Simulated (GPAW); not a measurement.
**CaF2 (Fluorite): accuracy against cost in an optics calculation**

Aim: the k-mesh of the sum at mesh points that the static response and the spectrum of CaF2 (Fluorite) need.

Calculated with GPAW 26.7.0; DFT, PBE, plane-wave PAW (GPAW data sets), scalar-relativistic, RPA, optical limit.

## 1. Set-up

Symmetry: Fm-3m, No. 225, cubic system. Conventional cell: a = 5.462 Å, b = 5.462 Å, c = 5.462 Å, α = 90.00°, β = 90.00°, γ = 90.00°. Nearest to Ca lie 8 F at 2.37 Å. F has 4 Ca at 2.37 Å nearest. Farther neighbours and most contacts between anions are not listed.

As a file:

```cif
data_structure
_symmetry_space_group_name_H-M 'Fm-3m'
_symmetry_Int_Tables_number 225
_cell_length_a 5.4620
_cell_length_b 5.4620
_cell_length_c 5.4620
_cell_angle_alpha 90.000
_cell_angle_beta 90.000
_cell_angle_gamma 90.000
_cell_volume 162.95
loop_
_atom_site_label
_atom_site_type_symbol
_atom_site_symmetry_multiplicity
_atom_site_Wyckoff_symbol
_atom_site_fract_x
_atom_site_fract_y
_atom_site_fract_z
_atom_site_occupancy
Ca1 Ca 4 a 0.00000 0.00000 0.00000 1
F1 F 8 c 0.25000 0.25000 0.75000 1
```

## 2. Bands on a coarser mesh, 4×4×4

The response needs many more empty bands than the density does.

Contents of nscf.py:

```python
from ase.dft.bandgap import bandgap
from gpaw import GPAW, FermiDirac

calc = GPAW('gs.gpw').fixed_density(kpts={'size': (4, 4, 4), 'gamma': True}, nbands=43, convergence={'bands': 37},
                                    occupations=FermiDirac(0.001), txt='nscf.txt')
print('gap (eV)', bandgap(calc, output=None)[0])
print('direct gap (eV)', bandgap(calc, direct=True, output=None)[0])
print('top band over the Fermi level (eV)', min(calc.get_eigenvalues(kpt=k)[36] for k in range(len(calc.get_ibz_k_points()))) - calc.get_fermi_level())
calc.write('full.gpw', mode='all')
```

Started as:

```sh
$ OMP_NUM_THREADS=1 python nscf.py
```

Numbers of over 12 decimals in the logs are rounded to 6 here.

What it wrote:

```text
Diagonalizing LCAO Hamiltonian
Converting LCAO to pw mode
convergence criteria:
- Maximum integral of absolute [eigenst]ate change: 4e-08 eV^2 / valence electron
maximum number of iterations: 150

SCF iterations
|iter     |      energy | eigst |  dens |
|iter:   1||             | +3.56 |       |
|iter:   2||             | +2.05 |       |
|iter:   3||             | +1.04 |       |
[...]
|iter:  10||             | -5.81 |       |
|iter:  11||             | -6.77 |       |
|iter:  12||             | -7.66c|       |
SCF steps: 12
  __  _  _
 | _ |_)|_||  |
 |__||  | ||/\| - 26.7.0

Versions:
  Python: 3.12.14
  ASE:    3.29.0
  Numpy:  2.5.5
  Scipy:  1.18.1
  Libxc:  7.0.0

Input parameters:
  mode=PW(ecut=550.0),
  convergence={'bands': 37},
  gpts=array([21, 21, 21]),
  kpts=MonkhorstPack(size=(4, 4, 4), gamma=True),
  maxiter=150,
  nbands=43,
  occupations=Occupations(name='fermi-dirac', width=0.001, fixmagmom=False),
  parallel={},
  xc=XC(name='PBE')

--- standard output ---
gap (eV) 7.277998
direct gap (eV) 7.538480
top band over the Fermi level (eV) 34.803526
```

It took 9.8 s on 1 thread of Arm Neoverse V2, shared host; peak memory 0.14 GiB.

## 3. Spectrum

A change of the response mesh tests the sum over the zone.

Contents of df.py:

```python
from gpaw.response.df import DielectricFunction

df = DielectricFunction('full.gpw', frequencies={'type': 'nonlinear', 'domega0': 0.03, 'omega2': 8},
                        ecut=70,
                        eta=0.12,
                        nbands=37,
                        txt='df.txt')
for direction in ['x']:
    df.get_dielectric_function(xc='RPA', direction=direction, filename=f'df_{direction}.csv')
```

Started as:

```sh
$ OMP_NUM_THREADS=1 python df.py
```

What it wrote:

```text
Using integrator: PointIntegrator
NonLinearFrequencyDescriptor(from 0.000 to 75.754 eV, 514 points)
Nonperiodic BCs:  [False False False]
Using integrator: PointIntegrator
NonLinearFrequencyDescriptor(from 0.000 to 75.754 eV, 514 points)
Nonperiodic BCs:  [False False False]

Calculating chi0 body with:
    Ground state adapter containing:
    Number of spins: 1
    Number of kpoints: 64
    Number of irreducible kpoints: 8
    Number of completely occupied states: 12
    Number of partially occupied states: 12

    Linear response parametrization:
    q_c: [0.0, 0.0, 0.0]
[...]
Calculating chi0 optical extensions with:
    Ground state adapter containing:
    Number of spins: 1
    Number of kpoints: 64
    Number of irreducible kpoints: 8
    Number of completely occupied states: 12
    Number of partially occupied states: 12

    Linear response parametrization:
    Number of frequency points: 514
    Planewave cutoff: 70.0
    Number of bands: 37
    Number of planewaves: 59
    Broadening (eta): 0.12
Integrating chi0 head and wings.

Symmetries of q_c:
    Direct symmetries (Uq -> q): 48
    Indirect symmetries (TUq -> q): 0
In total 48 allowed symmetries.

8 groups of equivalent kpoints. 87.5% reduction.

Integral kind: spectral function wings
```

Wall time 3.4 s (1 thread); peak memory 0.27 GiB.

The Im ε, E ∥ x has structure finer than the step of the table below, so its rows give means over 0.5 eV, whole bins alone (the curve runs from 0 to 14.0 eV). Peaks (eV: height): 9.09: 1.98, 10.24: 5.03, 10.81: 4.67.

Sum at mesh points, not converged in k; values under the direct gap are tails of Lorentzian lines. Im ε, E ∥ x against photon energy; means over each step:

```
photon energy (eV)  Im ε, E ∥ x
               0.5       8.5e-4
               1.0      0.00172
               1.5      0.00264
               2.0      0.00363
               2.5      0.00474
               3.0      0.00599
               3.5      0.00747
               4.0      0.00924
               4.5       0.0115
               5.0       0.0143
               5.5       0.0183
               6.0       0.0242
               6.5       0.0348
               7.0       0.0697
               7.5        0.343
               8.0        0.137
               8.5        0.216
               9.0         1.22
               9.5         1.84
              10.0         3.92
              10.5         3.53
              11.0         3.52
              11.5         2.45
              12.0         1.90
              12.5         1.58
              13.0         1.04
              13.5        0.413
```

## 4. K-mesh of the sum at mesh points

A plain sum over mesh points converges slowly, because sharp features of the joint density of states are sampled at few places.

df.py is that of step 3.

Each run of this series follows a band step on its own mesh, and only the first axis is run.

```
k-mesh of the sum at mesh points  electronic dielectric constant ε∞, mean over x, y and z (by symmetry where fewer were run)  against the last (%)  curve against the last (%)     time  memory (GiB)
                           4×4×4                                                                                        2.16                 +0.01                        17.6     13 s          0.27
                           5×5×5                                                                                        2.16                 +0.01                        12.9     16 s          0.27
                           6×6×6                                                                                        2.16                 +0.00                         8.3     23 s          0.27
                           8×8×8                                                                                       2.159                 -0.00                         3.6     38 s          0.27
                           9×9×9                                                                                       2.159                 -0.00                         3.9     46 s          0.28
                        12×12×12                                                                                        2.16                 +0.00                         1.8     89 s          0.28
                        14×14×14                                                                                        2.16                 +0.00                         0.0  2.2 min          0.28
```

The curve's departure is the area between Im ε of a run and of the last, over the area under the last, as far as both reach. Times are for 1 thread of Arm Neoverse V2, shared host, the bands' step included.

The Im ε has structure finer than the step of the table below, so its rows give means over 0.5 eV, whole bins alone (the curve runs from 0 to 14.0 eV). Peaks (eV: height): 4×4×4 9.09: 1.98, 10.24: 5.03, 10.81: 4.67; 8×8×8 10.74: 4.27; 14×14×14 10.74: 4.30.

The runs together. The Im ε by photon energy; means over each step:

```
photon energy (eV)    4×4×4    8×8×8  14×14×14
               0.5   8.5e-4   8.5e-4    8.5e-4
               1.0  0.00172  0.00172   0.00172
               1.5  0.00264  0.00263   0.00263
               2.0  0.00363  0.00362   0.00362
               2.5  0.00474  0.00472   0.00472
               3.0  0.00599  0.00597   0.00597
               3.5  0.00747  0.00743   0.00743
               4.0  0.00924  0.00919   0.00919
               4.5   0.0115   0.0114    0.0114
               5.0   0.0143   0.0142    0.0142
               5.5   0.0183   0.0180    0.0180
               6.0   0.0242   0.0234    0.0234
               6.5   0.0348   0.0320    0.0320
               7.0   0.0697   0.0501    0.0496
               7.5    0.343    0.129     0.146
               8.0    0.137    0.438     0.379
               8.5    0.216    0.481     0.566
               9.0     1.22    0.818     0.760
               9.5     1.84     1.80      1.81
              10.0     3.92     3.65      3.66
              10.5     3.53     4.11      4.10
              11.0     3.52     3.33      3.34
              11.5     2.45     2.51      2.47
              12.0     1.90     2.06      2.10
              12.5     1.58     1.50      1.50
              13.0     1.04    0.777     0.728
              13.5    0.413    0.382     0.417
```

Even the cheapest run, 4×4×4, lies within 1 % of the last. The whole curve is within 5 % from 8×8×8 on.

## 5. Summary of results

| Item | Value |
| --- | --- |
| k-mesh of the sum at mesh points | 4×4×4 (2.160, 13 s) |

Settings that hold the static response within 1 %: k-mesh of the sum at mesh points: 4×4×4. The cheapest run is off by 0.0 %. For the whole curve within 5 %: k-mesh of the sum at mesh points: 8×8×8. The other settings weren't varied here. Convergence concerns the numerics only. Excitons and phonon-assisted transitions are missing; PBE gaps are as a rule too small, which pulls the onset down and ε∞ up. In this version of GPAW the matrix elements of the optical limit are incomplete, which can lower ε − 1 by up to a tenth where first-row anions or d states rule, and shift it by more in d metals. In the base run the sum runs over mesh points 0.50 Å⁻¹ apart with no interpolation, so peaks are partly noise of the mesh and static values carry its error.

[Machine, clock and banner lines and Python warnings are left out of the logs.]

[Logs are printed without paths, hosts, clocks, repeated set-up lines and the standing remarks that a program may print on its own settings, such as how far it seeks lower states.]

[Hosts, paths, dates, database ids (printed as entryN), source tags and the programs' standing remarks are cut or masked in the printed files.]
